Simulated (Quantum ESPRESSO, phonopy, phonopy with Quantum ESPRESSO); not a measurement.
Entries from a set of simulations; values are calculated unless marked as measured.

LiBr (Fm-3m): phonons against volume. The structure is cubic, space group Fm-3m (No. 225). Conventional cell: a = 5.309 Å, b = 5.309 Å, c = 5.309 Å, α = 90.00°, β = 90.00°, γ = 90.00°. Li has 6 Br at 2.65 Å nearest. Nearest to Br lie 6 Li at 2.65 Å. Farther neighbours and most contacts between anions are not listed. The calculation used DFT LDA, scalar-relativistic, plane waves, GBRV ultrasoft pseudopotentials in Quantum ESPRESSO 7.5, phonopy with Quantum ESPRESSO 4.10.0 / 7.5 and phonopy 4.10.0, with cutoff 34 Ry, 6×6×6 k-mesh, fixed occupations, 3×3×3 supercell, supercell k mesh 2×2×2, displacement 0.02 Å in one of its runs. The volume expansion coefficient at 300 K is 161.2 1e-6/K, the isothermal bulk modulus at 300 K is 25.07 GPa and the C_P at 300 K is 25.95 J/mol-atom/K. The Grüneisen parameter at 300 K is 2.016 and the mean mode Grüneisen parameter at 300 K is 1.82. Near room temperature LiBr expands by 161 × 10⁻⁶/K in volume by LDA, with C_P = 25.9 J/(mol K) per mole of atoms and B_T = 25.1 GPa. The table stops at 425 K because beyond it the fitted volume comes within 1 % of the largest computed cell, where the fit loses its support. The supercell is 9.4 Å across at its narrowest and was not tested against a larger one: only its own wavevectors are exact, and acoustic branches between them, with the entropy at low temperature, can be off.

Wall times in the study that this comes from, which may hold more runs than are used here (LDA, LiBr, cutoff 34 Ry), on shared hosts:

| program | run | atoms | k-mesh | supercell | hardware | runs | wall time |
| --- | --- | --- | --- | --- | --- | --- | --- |
| Quantum ESPRESSO's pw.x | SCF | 2 | 6×6×6 | – | 8 MPI ranks of Arm Neoverse V1 | 1 | 1.3 s |
| Quantum ESPRESSO's pw.x | cell relaxation | 2 | 8×8×8 | – | 8 MPI ranks of Arm Neoverse V1 | 1 | 6.8 s |
| Quantum ESPRESSO's pw.x | SCF | 2 | 8×8×8 | – | 8 MPI ranks of Arm Neoverse V1 | 6 | 1.8 to 2.2 s each |
| Quantum ESPRESSO's ph.x | phonons by linear response | 2 | 8×8×8 | – | 8 MPI ranks of Arm Neoverse V1 | 6 | 17 to 18 s each |
| Quantum ESPRESSO's pw.x | SCF | 54 in the unit cell | 2×2×2 | 3×3×3 | 4 MPI ranks of Arm Neoverse V1 | 7 | 8.3 to 11 min each |

Each time is that of one step. Some steps read the files of earlier runs, which need not all be listed here.

[Hosts, paths, dates, database ids (printed as entryN), source tags and the programs' standing remarks are cut or masked in the printed files.]

[A step with changed settings may run another functional than the one named; its input shows which.]
